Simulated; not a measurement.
## Optical response of a layer of SiSeS (model structure)

Wanted: the polarisability per area and the absorbance of a SiSeS (model structure) sheet. The structure is a model built here, which may or may not match a known phase.

Program: an electronic-structure code. Level of theory: DFT, PBE, plane-wave PAW, default files, scalar-relativistic, independent-particle optical response without local fields. Results are calculated unless marked as measured.

### Step 1. Starting point

The cell holds 3 atoms: 1 Se, 1 S and 1 Si. Cell: a = 3.500 Å, b = 3.500 Å, c = 29.450 Å, α = 90.0°, β = 90.0°, γ = 120.0°. All Sn replaced by Si in a single layer of SnSeS. Vacuum lies along c. The height across the vacuum is the one that the program set for its solve, not the one typed.

### Step 2. Relaxation

Spectra hang on bond lengths, so the cell is first brought to its minimum.

This step: DFT, PBE, plane-wave PAW, default files, scalar-relativistic, relaxation.

Contents of input.yaml:

```yaml
crystal:
  lattice:
    - [3.49988098, 0.0, 0.0]
    - [-1.7499405, 3.03098584, 0.0]
    - [0.0, 0.0, 19.0352208]
  atoms:
    - { symbol: Se, position: [0.0, 0.0, 0.57420692] }
    - { symbol: S, position: [0.66666667, 0.33333333, 0.42579308] }
    - { symbol: Si, position: [0.33333333, 0.66666667, 0.49643117] }
  periodic: [true, true, false]
kpoints:
  mp_grid: { grid: [9, 9, 1] }
scf:
  occupations: { method: fermi_dirac, width: 0.05 }
hamiltonian:
  xc: pbe
  pseudopotentials: { kind: paw }
output:
  forces: true
  stress: true
relax:
  f_tol: 0.02
  max_steps: 50
  cell: {}
```

On the command line:

```console
$ dft run input.yaml --threads 4 --pin off --max-ram 8192MiB --backend cpu --events-out ev --progress --plain --runs-dir out
```

Numbers of over 12 decimals in the logs are rounded to 6 here.

Log:

```text
Warning: crystal.periodic: the lattice vector that does not repeat stood 0.000° off the slab's normal, 19.035 Å along it as the deck builds it. The run solves the slab on a vector along the normal, 29.450 Å long, with every atom where it was (on the deck's vector they left 16.21 Å outside them, and the widest stretch free of ions among them is 1.48 Å). A fractional position that the run reports is one of the run's ce [...]
crystal.periodic: the lattice vector that does not repeat stood 0.000° off the slab's normal, 19.035 Å along it as the deck builds it. The run solves the slab on a vector along the normal, 29.450 Å long, with every atom where it was (on the deck's vector they left 16.21 Å outside them, and the widest stretch free of ions among them is 1.48 Å). A fractional position that the run reports is one of the run's cell, which [...]
Engine: dft, x86_64-unknown-linux-gnu
Pseudopotentials: kind: paw
Pseudopotential: Se, paw, valence charge 16, recommended cutoff 420 eV (normal), Se.paw
Pseudopotential: S, paw, valence charge 6, recommended cutoff 420 eV (normal), S.paw
Pseudopotential: Si, paw, valence charge 4, recommended cutoff 420 eV (normal), Si.paw
Functional definition: PBE
  parameter kappa = 0.804
  parameter beta = 0.066725
  exchange = pbe_x(kappa = kappa, mu = beta*pi^2/3)
  correlation = pbe_c(beta = beta)
Crystal: 3 atoms, lattice volume = 312.410 Å³
Basis set: ecut = 420 eV, 6069 PW (Γ), exchange–correlation on 48×48×400 points (8 copies of the dense FFT grid, shifted against one another)
Bands: 17, of which v1, the nominal top of the filled ones, is band 13 counted from 1 (12 counted from 0)
Symmetry: 6 space group operations
Space group: P3m1 (ITA 156), of the structure as read, at distance tolerance 6.8e-5 Å
k-points: 12 of 81 (time reversal used)
Non-local potential: Se, projectors of the file, l = 0: 2, l = 1: 2, l = 2: 3, l = 3: 1
Non-local potential: S, projectors of the file, l = 0: 2, l = 1: 2, l = 2: 2
Non-local potential: Si, projectors of the file, l = 0: 2, l = 1: 2, l = 2: 2
PAW form: soft (Blöchl's): semilocal exchange-correlation on the pseudo side does not see the compensation charge
PAW one-centre angular grid: Se, 590 points (default); XC on 64 Gauss nodes
PAW one-centre angular grid: S, 110 points (default); XC on 64 Gauss nodes
PAW one-centre angular grid: Si, 110 points (default); XC on 64 Gauss nodes
Initial density: superposition of atomic densities (neutral atoms: chi_scale 0, normalization atom), corrected by the library's trained network
Initial wavefunctions: pseudopotential atomic-orbital guess
Functional: x = pbe(κ = 0.804, μ = 0.219515), c = pbe(β = 0.066725)
SCF iter   1: F=—  HF=-7008.108340 eV  |F-HF|=—  |Δ(HF+E_count)|=         —  Δρ=1.25e-3  dr2=3.25e-2  ethr=1.77e-3  ⟨swp⟩=14.1  Hψ=1881  notcnv=0
preconditioner: auto → none  [insulator: Δε(μ)=0.812 eV  Ē_g=9.935 eV  σ=0.050 eV  W_gap=1.00  n_scr=16 (ndim 8)  ℏωp=8.4 eV  f_vac=0.770  D(μ)=0.00/eV (n_scr^D=0)  ε∞_Penn≈1.7]
SCF iter   2: F=—  HF=-7008.139959 eV  |F-HF|=—  |Δ(HF+E_count)|=   3.16e-2  Δρ=3.03e-3  dr2=3.16e-1  ethr=1.25e-4  ⟨swp⟩=4.5  Hψ=560  notcnv=0
SCF iter   3: F=—  HF=-7008.104692 eV  |F-HF|=—  |Δ(HF+E_count)|=   3.53e-2  Δρ=3.99e-4  dr2=1.35e-3  ethr=1.25e-4  ⟨swp⟩=3.8  Hψ=351  notcnv=0
SCF iter   4: F=—  HF=-7008.105392 eV  |F-HF|=—  |Δ(HF+E_count)|=   7.01e-4  Δρ=2.18e-4  dr2=4.12e-4  ethr=5.20e-6  ⟨swp⟩=3.3  Hψ=445  notcnv=0
SCF iter   5: F=—  HF=-7008.105470 eV  |F-HF|=—  |Δ(HF+E_count)|=   7.76e-5  Δρ=9.56e-5  dr2=2.43e-5  ethr=1.58e-6  ⟨swp⟩=2.3  Hψ=287  notcnv=0
SCF iter   6: F=—  HF=-7008.105521 eV  |F-HF|=—  |Δ(HF+E_count)|=   5.08e-5  Δρ=2.44e-5  dr2=1.88e-6  ethr=9.36e-8  ⟨swp⟩=3.2  Hψ=389  notcnv=0
SCF iter   7: F=-7008.105525 eV  HF=-7008.105525 eV  |F-HF|=1.97e-7  |Δ(HF+E_count)|=   4.34e-6  Δρ=6.51e-6  dr2=7.51e-8  ethr=3.85e-10  ⟨swp⟩=5.5  Hψ=1137  notcnv=0
SCF 1 converged in 7 iterations: F = -7008.105525 eV  dr2 = 7.51e-8
  greatest PAW one-centre occupation: 1.000 electrons in one spin orbital (limit 2), on the Se atom at site 0 (counted from 0), in its partial waves of l = 2
relax step   1: F+E_penalty+E_count = -7008.10552544 eV  Δ(F+E_penalty+E_count) = +0.000e0 eV  max|allowed force component| = 7.089e-1 eV/Å  Δτ_max = 0.0000 Å  P = -3.660 N/m  Ω = 312.410 Å³  fix = [c, alpha, beta]  reactions: c -0.000 N/m  (7 SCF iters, dr2 threshold 1.00e-7 eV, accepted)
Crystal: 3 atoms, lattice volume = 303.276 Å³
Basis set: ecut = 420 eV, 5895 PW (Γ), exchange–correlation on 48×48×400 points (8 copies of the dense FFT grid, shifted against one another)
Initial density: handed on by an earlier stage of this run
Initial wavefunctions: those handed on with the density
iter 1 solved again at ethr=4.70e-5 eV; its pass at ethr=3.10e-3 eV (dr2=1.22e-2 eV) is discarded
SCF iter   1: F=—  HF=-7008.186106 eV  |F-HF|=—  |Δ(HF+E_count)|=         —  Δρ=1.72e-3  dr2=1.26e-2  ethr=4.70e-5  ⟨swp⟩=2.3  Hψ=1826  notcnv=0
preconditioner: auto → none  [insulator: Δε(μ)=0.908 eV  Ē_g=10.291 eV  σ=0.050 eV  W_gap=1.00  n_scr=16 (ndim 8)  ℏωp=8.5 eV  f_vac=0.771  D(μ)=0.00/eV (n_scr^D=0)  ε∞_Penn≈1.7]
SCF iter   2: F=—  HF=-7008.184707 eV  |F-HF|=—  |Δ(HF+E_count)|=   1.40e-3  Δρ=8.90e-4  dr2=9.73e-3  ethr=4.70e-5  ⟨swp⟩=2.6  Hψ=333  notcnv=0
SCF iter   3: F=—  HF=-7008.184510 eV  |F-HF|=—  |Δ(HF+E_count)|=   1.98e-4  Δρ=7.26e-4  dr2=1.14e-2  ethr=3.74e-5  ⟨swp⟩=3.2  Hψ=331  notcnv=0
SCF iter   4: F=—  HF=-7008.183262 eV  |F-HF|=—  |Δ(HF+E_count)|=   1.25e-3  Δρ=3.72e-4  dr2=5.39e-4  ethr=3.74e-5  ⟨swp⟩=2.1  Hψ=276  notcnv=0
SCF iter   5: F=—  HF=-7008.183264 eV  |F-HF|=—  |Δ(HF+E_count)|=   2.62e-6  Δρ=1.78e-4  dr2=1.26e-4  ethr=2.07e-6  ⟨swp⟩=2.3  Hψ=334  notcnv=0
SCF iter   6: F=—  HF=-7008.183181 eV  |F-HF|=—  |Δ(HF+E_count)|=   8.27e-5  Δρ=7.65e-5  dr2=3.62e-5  ethr=4.85e-7  ⟨swp⟩=2.8  Hψ=389  notcnv=0
SCF iter   7: F=—  HF=-7008.183174 eV  |F-HF|=—  |Δ(HF+E_count)|=   7.41e-6  Δρ=3.89e-5  dr2=1.16e-5  ethr=1.39e-7  ⟨swp⟩=2.8  Hψ=295  notcnv=0
SCF iter   8: F=—  HF=-7008.183171 eV  |F-HF|=—  |Δ(HF+E_count)|=   3.41e-6  Δρ=8.20e-6  dr2=5.12e-7  ethr=4.46e-8  ⟨swp⟩=3.1  Hψ=410  notcnv=0
SCF iter   9: F=-7008.183170 eV  HF=-7008.183170 eV  |F-HF|=2.31e-8  |Δ(HF+E_count)|=   1.62e-7  Δρ=2.05e-6  dr2=2.67e-8  ethr=1.15e-9  ⟨swp⟩=6.6  Hψ=856  notcnv=0
SCF 2 converged in 9 iterations: F = -7008.183170 eV  dr2 = 2.67e-8
relax step   2: F+E_penalty+E_count = -7008.18317045 eV  Δ(F+E_penalty+E_count) = -7.765e-2 eV  max|allowed force component| = 2.537e-1 eV/Å  Δτ_max = 0.0506 Å  P = -1.319 N/m  Ω = 303.276 Å³  energy of the carried Pulay correction = +1.257e-4 eV  fix = [c, alpha, beta]  reactions: c -0.000 N/m  (9 SCF iters, dr2 threshold 3.00e-7 eV, accepted)
Crystal: 3 atoms, lattice volume = 292.704 Å³
Basis set: ecut = 420 eV, 5751 PW (Γ), exchange–correlation on 48×48×400 points (8 copies of the dense FFT grid, shifted against one another)
iter 1 solved again at ethr=3.30e-5 eV; its pass at ethr=3.10e-3 eV (dr2=8.57e-3 eV) is discarded
SCF iter   1: F=—  HF=-7008.196796 eV  |F-HF|=—  |Δ(HF+E_count)|=         —  Δρ=1.11e-3  dr2=9.41e-3  ethr=3.30e-5  ⟨swp⟩=3.0  Hψ=1891  notcnv=0
preconditioner: auto → none  [insulator: Δε(μ)=0.746 eV  Ē_g=10.412 eV  σ=0.050 eV  W_gap=1.00  n_scr=16 (ndim 8)  ℏωp=8.7 eV  f_vac=0.769  D(μ)=0.00/eV (n_scr^D=0)  ε∞_Penn≈1.7]
SCF iter   2: F=—  HF=-7008.198020 eV  |F-HF|=—  |Δ(HF+E_count)|=   1.22e-3  Δρ=1.08e-3  dr2=2.96e-2  ethr=3.30e-5  ⟨swp⟩=3.4  Hψ=366  notcnv=0  recentre
SCF iter   3: F=—  HF=-7008.195258 eV  |F-HF|=—  |Δ(HF+E_count)|=   2.76e-3  Δρ=7.08e-4  dr2=6.16e-3  ethr=3.30e-5  ⟨swp⟩=3.4  Hψ=354  notcnv=0
SCF iter   4: F=—  HF=-7008.194293 eV  |F-HF|=—  |Δ(HF+E_count)|=   9.65e-4  Δρ=2.71e-4  dr2=2.06e-4  ethr=2.37e-5  ⟨swp⟩=1.9  Hψ=256  notcnv=0
SCF iter   5: F=—  HF=-7008.194267 eV  |F-HF|=—  |Δ(HF+E_count)|=   2.60e-5  Δρ=1.02e-4  dr2=3.24e-5  ethr=7.91e-7  ⟨swp⟩=3.6  Hψ=425  notcnv=0
SCF iter   6: F=—  HF=-7008.194267 eV  |F-HF|=—  |Δ(HF+E_count)|=   3.90e-8  Δρ=6.17e-5  dr2=1.82e-5  ethr=1.25e-7  ⟨swp⟩=3.0  Hψ=395  notcnv=0
SCF iter   7: F=—  HF=-7008.194262 eV  |F-HF|=—  |Δ(HF+E_count)|=   4.58e-6  Δρ=2.32e-5  dr2=2.55e-6  ethr=6.98e-8  ⟨swp⟩=2.8  Hψ=317  notcnv=0
SCF iter   8: F=-7008.194261 eV  HF=-7008.194261 eV  |F-HF|=1.49e-7  |Δ(HF+E_count)|=   8.36e-7  Δρ=6.66e-6  dr2=2.14e-7  ethr=1.15e-9  ⟨swp⟩=5.8  Hψ=1105  notcnv=0
SCF 3 converged in 8 iterations: F = -7008.194261 eV  dr2 = 2.14e-7
relax step   3: F+E_penalty+E_count = -7008.19426126 eV  Δ(F+E_penalty+E_count) = -1.109e-2 eV  max|allowed force component| = 7.016e-2 eV/Å  Δτ_max = 0.0291 Å  P = +0.628 N/m  Ω = 292.704 Å³  energy of the carried Pulay correction = +2.760e-4 eV  fix = [c, alpha, beta]  reactions: c +0.000 N/m  (8 SCF iters, dr2 threshold 3.00e-7 eV, accepted)
[...]
relax step   4: F+E_penalty+E_count = -7008.19658031 eV  Δ(F+E_penalty+E_count) = -2.319e-3 eV  max|allowed force component| = 1.168e-1 eV/Å  Δτ_max = 0.0128 Å  P = +0.005 N/m  Ω = 296.050 Å³  energy of the carried Pulay correction = +2.279e-4 eV  fix = [c, alpha, beta]  reactions: c +0.000 N/m  (7 SCF iters, dr2 threshold 3.00e-7 eV, accepted)
[...]
relax step   5: F+E_penalty+E_count = -7008.19696697 eV  Δ(F+E_penalty+E_count) = -3.867e-4 eV  max|allowed force component| = 2.060e-3 eV/Å  Δτ_max = 0.0041 Å  P = -0.008 N/m  Ω = 295.974 Å³  energy of the carried Pulay correction = +2.290e-4 eV  fix = [c, alpha, beta]  reactions: c -0.000 N/m  (5 SCF iters, dr2 threshold 3.00e-7 eV, accepted)
Initial wavefunctions: pseudopotential atomic-orbital guess (no wavefunctions were taken with the density)
iter 1 solved again at ethr=3.34e-7 eV; its pass at ethr=3.10e-3 eV (dr2=8.69e-5 eV) is discarded
SCF iter   1: F=—  HF=-7008.196872 eV  |F-HF|=—  |Δ(HF+E_count)|=         —  Δρ=1.51e-5  dr2=2.23e-7  ethr=3.34e-7  ⟨swp⟩=5.6  Hψ=2715  notcnv=0
preconditioner: auto → none  [insulator: Δε(μ)=0.767 eV  Ē_g=10.368 eV  σ=0.050 eV  W_gap=1.00  n_scr=16 (ndim 8)  ℏωp=8.6 eV  f_vac=0.770  D(μ)=0.00/eV (n_scr^D=0)  ε∞_Penn≈1.7]
SCF iter   2: F=—  HF=-7008.196768 eV  |F-HF|=—  |Δ(HF+E_count)|=   1.04e-4  Δρ=7.72e-6  dr2=5.44e-8  ethr=8.58e-10  ⟨swp⟩=3.9  Hψ=532  notcnv=0
SCF iter   3: F=—  HF=-7008.196768 eV  |F-HF|=—  |Δ(HF+E_count)|=   9.98e-8  Δρ=2.76e-6  dr2=1.34e-7  ethr=2.09e-10  ⟨swp⟩=3.0  Hψ=357  notcnv=0
SCF iter   4: F=—  HF=-7008.196768 eV  |F-HF|=—  |Δ(HF+E_count)|=   9.60e-9  Δρ=1.59e-6  dr2=7.12e-8  ethr=2.09e-10  ⟨swp⟩=2.3  Hψ=277  notcnv=0
SCF iter   5: F=—  HF=-7008.196768 eV  |F-HF|=—  |Δ(HF+E_count)|=   6.65e-9  Δρ=6.44e-7  dr2=3.39e-9  ethr=2.09e-10  ⟨swp⟩=2.1  Hψ=232  notcnv=0
SCF iter   6: F=—  HF=-7008.196768 eV  |F-HF|=—  |Δ(HF+E_count)|=  3.27e-10  Δρ=2.08e-7  dr2=1.08e-10  ethr=1.30e-11  ⟨swp⟩=2.6  Hψ=291  notcnv=0
SCF iter   7: F=—  HF=-7008.196768 eV  |F-HF|=—  |Δ(HF+E_count)|=  9.00e-11  Δρ=6.34e-8  dr2=2.36e-11  ethr=1.00e-12  ⟨swp⟩=3.0  Hψ=374  notcnv=0
SCF iter   8: F=-7008.196768 eV  HF=-7008.196768 eV  |F-HF|=2.18e-11  |Δ(HF+E_count)|=  3.64e-12  Δρ=1.72e-8  dr2=4.57e-13  ethr=1.00e-12  ⟨swp⟩=8.6  Hψ=1128  notcnv=0
SCF 6 converged in 8 iterations: F = -7008.196768 eV  dr2 = 4.57e-13
relax step   6: F+E_penalty+E_count = -7008.19676769 eV  Δ(F+E_penalty+E_count) = +1.993e-4 eV  max|allowed force component| = 1.846e-3 eV/Å  Δτ_max = 0.0000 Å  P = -0.009 N/m  Ω = 295.974 Å³  fix = [c, alpha, beta]  reactions: c -0.000 N/m  stress off target by 9.41e-3 N/m on what of the cell is left free  SCF on the basis re-selected at this cell (its energy is not comparable with the rows above)  (8 SCF iters)
basis re-selected at this cell: Δ(F+E_penalty+E_count) = +1.993e-4 eV, ΔP = -0.001 N/m vs the last step (what re-selecting the basis moved, of the pressure what is left beyond the Pulay correction that the steps carried, after the strain that the cell walked since its last selection, with what the two solves' SCF thresholds leave and, on support functions, any second-order correction that the steps lacked; it is no m [...]
SCF converged after 8 iterations
Free energy (F): -7008.196768 eV
Harris-Foulkes:  -7008.196768 eV  (|F-HF|=2.18e-11)
Internal energy: -7008.196702 eV  (E = F + TS)
E sigma→0 (E₀):  -7008.196735 eV
Entropy (-TS):   -0.000066 eV (-0.022 meV/atom)
Fermi energy:    -5.451633 eV
--- Per-component energies (eV) ---
  E_band       = -712.728404
  E_kinetic    = 269.000873
  E_local      = -38693.579409  (includes V_loc(G=0)·N_el)
  E_nonlocal   = -543.977383
  E_hartree    = 19138.813465
  E_xc         = -257.548325
  E_vxc        = -233.888903  (∫ρ·V_xc dr)
  E_paw        = -3023.834325  (= ΣΔE_a)
  E_vpaw       = 212.090102  (= ΣTr[D̂ρ^β])
  E_aug_tail   = -0.000618  (compensation charges beyond the density's cutoff)
  E_ewald      = 16102.929019
  E_smearing   = -0.000066  (= −TS)
  E_closure    = 0.000000  (closes the sum)
  Σ components = -7008.196768   (vs F -7008.196768, Δ=0.00e0)
--- Forces (eV/Å), atoms counted from 1 ---
  atom   1  Se    -0.00000000    -0.00000000    -0.00093985
  atom   2  S      0.00000000     0.00000000     0.00184582
  atom   3  Si    -0.00000000    -0.00000000    -0.00090574
  max |Σ_I F_I| component: 2.36e-7 eV/Å
--- 2D stress c σ (N/m, compression-positive) ---
       -0.009408      -0.000000      -0.000000
        0.000000      -0.009408      -0.000000
       -0.000000      -0.000000      -0.000000
  P = ½ c Tr σ = -0.0094 N/m
--- Relaxed structure (5 steps of the walk, 5 accepted, 1 SCFs on fresh bases) ---
  F+E_penalty+E_count = -7008.19676769 eV   max|allowed force component| = 1.846e-3 eV/Å   (the final SCF, on the basis selected at the relaxed cell)
  cell:  # Å, volume = 295.9736 Å³
    - [3.406569, 5.619572236086427e-9, 0]
    - [-1.703284, 2.950175, 0]
    - [0, 0, 29.450180]
  atoms:
    - { symbol: Se, position: [0, 0, 0.370105] }
    - { symbol: S, position: [0.666667, 0.333333, 0.276436] }
    - { symbol: Si, position: [0.333333, 0.666667, 0.320682] }
```

The job ended after 17 s (4 threads of Intel Xeon Platinum 8259CL at 2.50GHz (Skylake/Cascade Lake), shared host; peak memory 0.62 GiB; 50 s of CPU time).

With the open boundary the program solves in a cell lengthened to 29.5 Å along the normal; volumes below are of that cell.

Relaxation path:

| step | energy less that of the first step (eV) | largest force component (eV/Å) | volume (Å³) |
| --- | --- | --- | --- |
| 1 | 0.0000 | 0.7089 | 312.41 |
| 2 | -0.0776 | 0.2537 | 303.28 |
| 3 | -0.0887 | 0.0702 | 292.70 |
| 4 | -0.0911 | 0.1168 | 296.05 |
| 5 | -0.0914 | 0.0021 | 295.97 |
| 6* | -0.0912 | 0.0018 | 295.97 |

Relaxation steps marked * repeat the geometry before them on a plane-wave basis chosen anew for their cell, so energy and pressure can jump there.

The run keeps the 6 symmetry operations that it works with, so distortions that break them were not tested.

| cell as run | before | after | change |
| --- | --- | --- | --- |
| a (Å) | 3.500 | 3.407 | -2.7 % |
| b (Å) | 3.500 | 3.407 | -2.7 % |

The atoms that moved most (Å, along periodic axes as changes of fractional coordinates times the final cell, across vacuum about the mean position):

| atom | dx | dy | dz | length |
| --- | --- | --- | --- | --- |
| S2 | 0.000 | 0.000 | 0.036 | 0.036 |
| Se1 | 0.000 | 0.000 | -0.030 | 0.030 |
| Si3 | 0.000 | 0.000 | -0.006 | 0.006 |

The relaxed structure:

```
Se S Si
1.0
     3.40657    0.00000    0.00000
    -1.70328    2.95018    0.00000
     0.00000    0.00000   29.45018
Se S Si
1 1 1
Direct
  0.00000 0.00000 0.37011
  0.66667 0.33333 0.27644
  0.33333 0.66667 0.32068
```

The relaxation ends with a largest force component of 0.0018 eV/Å.

### Step 3. Ground state and bands

The self-consistent density comes first; it also tells whether there is a gap, which decides the occupations and the need for a Drude term.

This step: DFT, PBE, plane-wave PAW, default files, scalar-relativistic, ground state.

Contents of input.yaml:

```yaml
crystal:
  lattice:
    - [3.4065687497, 5.6e-09, 0.0]
    - [-1.7032843797, 2.9501750741, 0.0]
    - [0.0, 0.0, 29.4501804284]
  atoms:
    - { symbol: Se, position: [0.0, 0.0, 0.3701054386] }
    - { symbol: S, position: [0.6666666667, 0.3333333333, 0.2764358122] }
    - { symbol: Si, position: [0.3333333333, 0.6666666667, 0.3206819484] }
  periodic: [true, true, false]
kpoints:
  mp_grid: { grid: [9, 9, 1] }
  band_path:
    path:
      - [0.0, 0.0, 0.0]
      - [0.5, 0.0, 0.0]
      - [0.33333333, 0.33333333, 0.0]
      - [0.0, 0.0, 0.0]
    npoints: 20
scf:
  occupations: { method: fermi_dirac, width: 0.05 }
  n_extra_bands: 7
hamiltonian:
  xc: pbe
  pseudopotentials: { kind: paw }
output:
  forces: true
  stress: true
  populations: true
  write_bands: true
```

Log:

```text
[...]
Crystal: 3 atoms, lattice volume = 295.974 Å³
Basis set: ecut = 420 eV, 5799 PW (Γ), exchange–correlation on 48×48×400 points (8 copies of the dense FFT grid, shifted against one another)
Bands: 20, of which v1, the nominal top of the filled ones, is band 13 counted from 1 (12 counted from 0)
Symmetry: 6 space group operations
[...]
k-points: 12 of 81 (time reversal used)
[...]
SCF iter   1: F=—  HF=-7008.198895 eV  |F-HF|=—  |Δ(HF+E_count)|=         —  Δρ=1.23e-3  dr2=2.72e-2  ethr=1.77e-3  ⟨swp⟩=13.3  Hψ=2149  notcnv=0  defer=6
[...]
SCF iter   8: F=-7008.196768 eV  HF=-7008.196768 eV  |F-HF|=1.79e-9  |Δ(HF+E_count)|=   1.76e-7  Δρ=7.70e-7  dr2=9.16e-10  ethr=2.16e-10  ⟨swp⟩=9.8  Hψ=1163  notcnv=0
SCF 1 converged in 8 iterations: F = -7008.196768 eV  dr2 = 9.16e-10
[...]
NSCF: frozen V_eff on 61 k-points
SCF converged after 8 iterations
an eigenvalue changed by more than its tolerance at an iteration that met the thresholds in force, so the SCF went on 1 time: the last check found none over its tolerance
Free energy (F): -7008.196768 eV
[...]
Internal energy: -7008.196702 eV  (E = F + TS)
E sigma→0 (E₀):  -7008.196735 eV
Entropy (-TS):   -0.000066 eV (-0.022 meV/atom)
Fermi energy:    -5.451569 eV
[...]
--- Forces (eV/Å), atoms counted from 1 ---
  atom   1  Se     0.00000000    -0.00000000    -0.00094510
  atom   2  S      0.00000000     0.00000000     0.00184112
  atom   3  Si     0.00000000    -0.00000000    -0.00089969
  max |Σ_I F_I| component: 3.67e-6 eV/Å
--- 2D stress c σ (N/m, compression-positive) ---
       -0.009392      -0.000000      -0.000000
        0.000000      -0.009392       0.000000
        0.000000       0.000000       0.000000
  P = ½ c Tr σ = -0.0094 N/m
--- Band table (eV; the first three rows and the last of 12) ---
  k-point 0: bands = [... 9 lower, -7.0513, -7.0513, -5.8786, -5.8786, -3.2261, -1.9629, -1.3085, -1.3085, ... 3 higher]
  k-point 1: bands = [... 9 lower, -7.4637, -7.2480, -6.7929, -5.8390, -2.6915, -1.6416, -0.9897, -0.9067, ... 3 higher]
  k-point 2: bands = [... 9 lower, -8.2302, -8.1596, -7.0883, -6.0234, -3.4455, -1.1329, -0.2452, -0.1505, ... 3 higher]
  k-point 11: bands = [... 9 lower, -10.6493, -10.3391, -7.2689, -7.0684, -3.4983, -0.1191, 0.0691, 1.0407, ... 3 higher]
  the weakly bound empty levels are not read free of the cell's end (no_gap_told)
--- Löwdin populations: 3 sites ---
  site symbol       q [e]
     0     Se     16.1315
     1      S      6.1904
     2     Si      3.4668
  spilling = 0.008129 (of n_electrons = 26.000000)
```

Run time: 7.1 s. Hardware: 4 threads; peak memory 0.67 GiB.

This step gave:

* free energy: -7008.1968 eV
* Fermi energy: -5.452 eV
* gap by band count: 0.7667 eV
* electrons: 26
* symmetry operations: 6
* gap on the path: 0.6801 eV
* least direct gap on the path: 1.410 eV

There is a gap, 0.68 eV on the path, so no carriers' term is needed.

Electronic bands along the path, in eV, zero at the Fermi level; v1 is the highest filled band, c1 the lowest empty one:

| point | v4 | v3 | v2 | v1 | c1 | c2 | c3 | c4 |
| --- | --- | --- | --- | --- | --- | --- | --- | --- |
| Γ | -1.60 | -1.60 | -0.43 | -0.43 | 2.23 | 3.49 | 4.14 | 4.14 |
| halfway | -3.07 | -2.87 | -1.60 | -0.65 | 1.74 | 4.35 | 5.22 | 5.38 |
| M | -3.61 | -3.27 | -1.68 | -1.11 | 0.29 | 4.00 | 4.63 | 5.45 |
| halfway | -4.80 | -3.68 | -1.87 | -1.53 | 1.58 | 4.89 | 5.26 | 5.61 |
| K | -5.20 | -4.89 | -1.82 | -1.62 | 1.95 | 5.33 | 5.52 | 6.49 |
| halfway | -4.33 | -2.47 | -1.92 | -1.16 | 2.50 | 4.42 | 5.24 | 5.76 |
| Γ | -1.60 | -1.60 | -0.43 | -0.43 | 2.23 | 3.49 | 4.14 | 4.14 |

[end of part 1 of 2]

[Logs are printed without paths, hosts, clocks, repeated set-up lines and the standing remarks that a program may print on its own settings, such as how far it seeks lower states.]

[Hosts, paths, dates, database ids (printed as entryN), source tags and the programs' standing remarks are cut or masked in the printed files.]
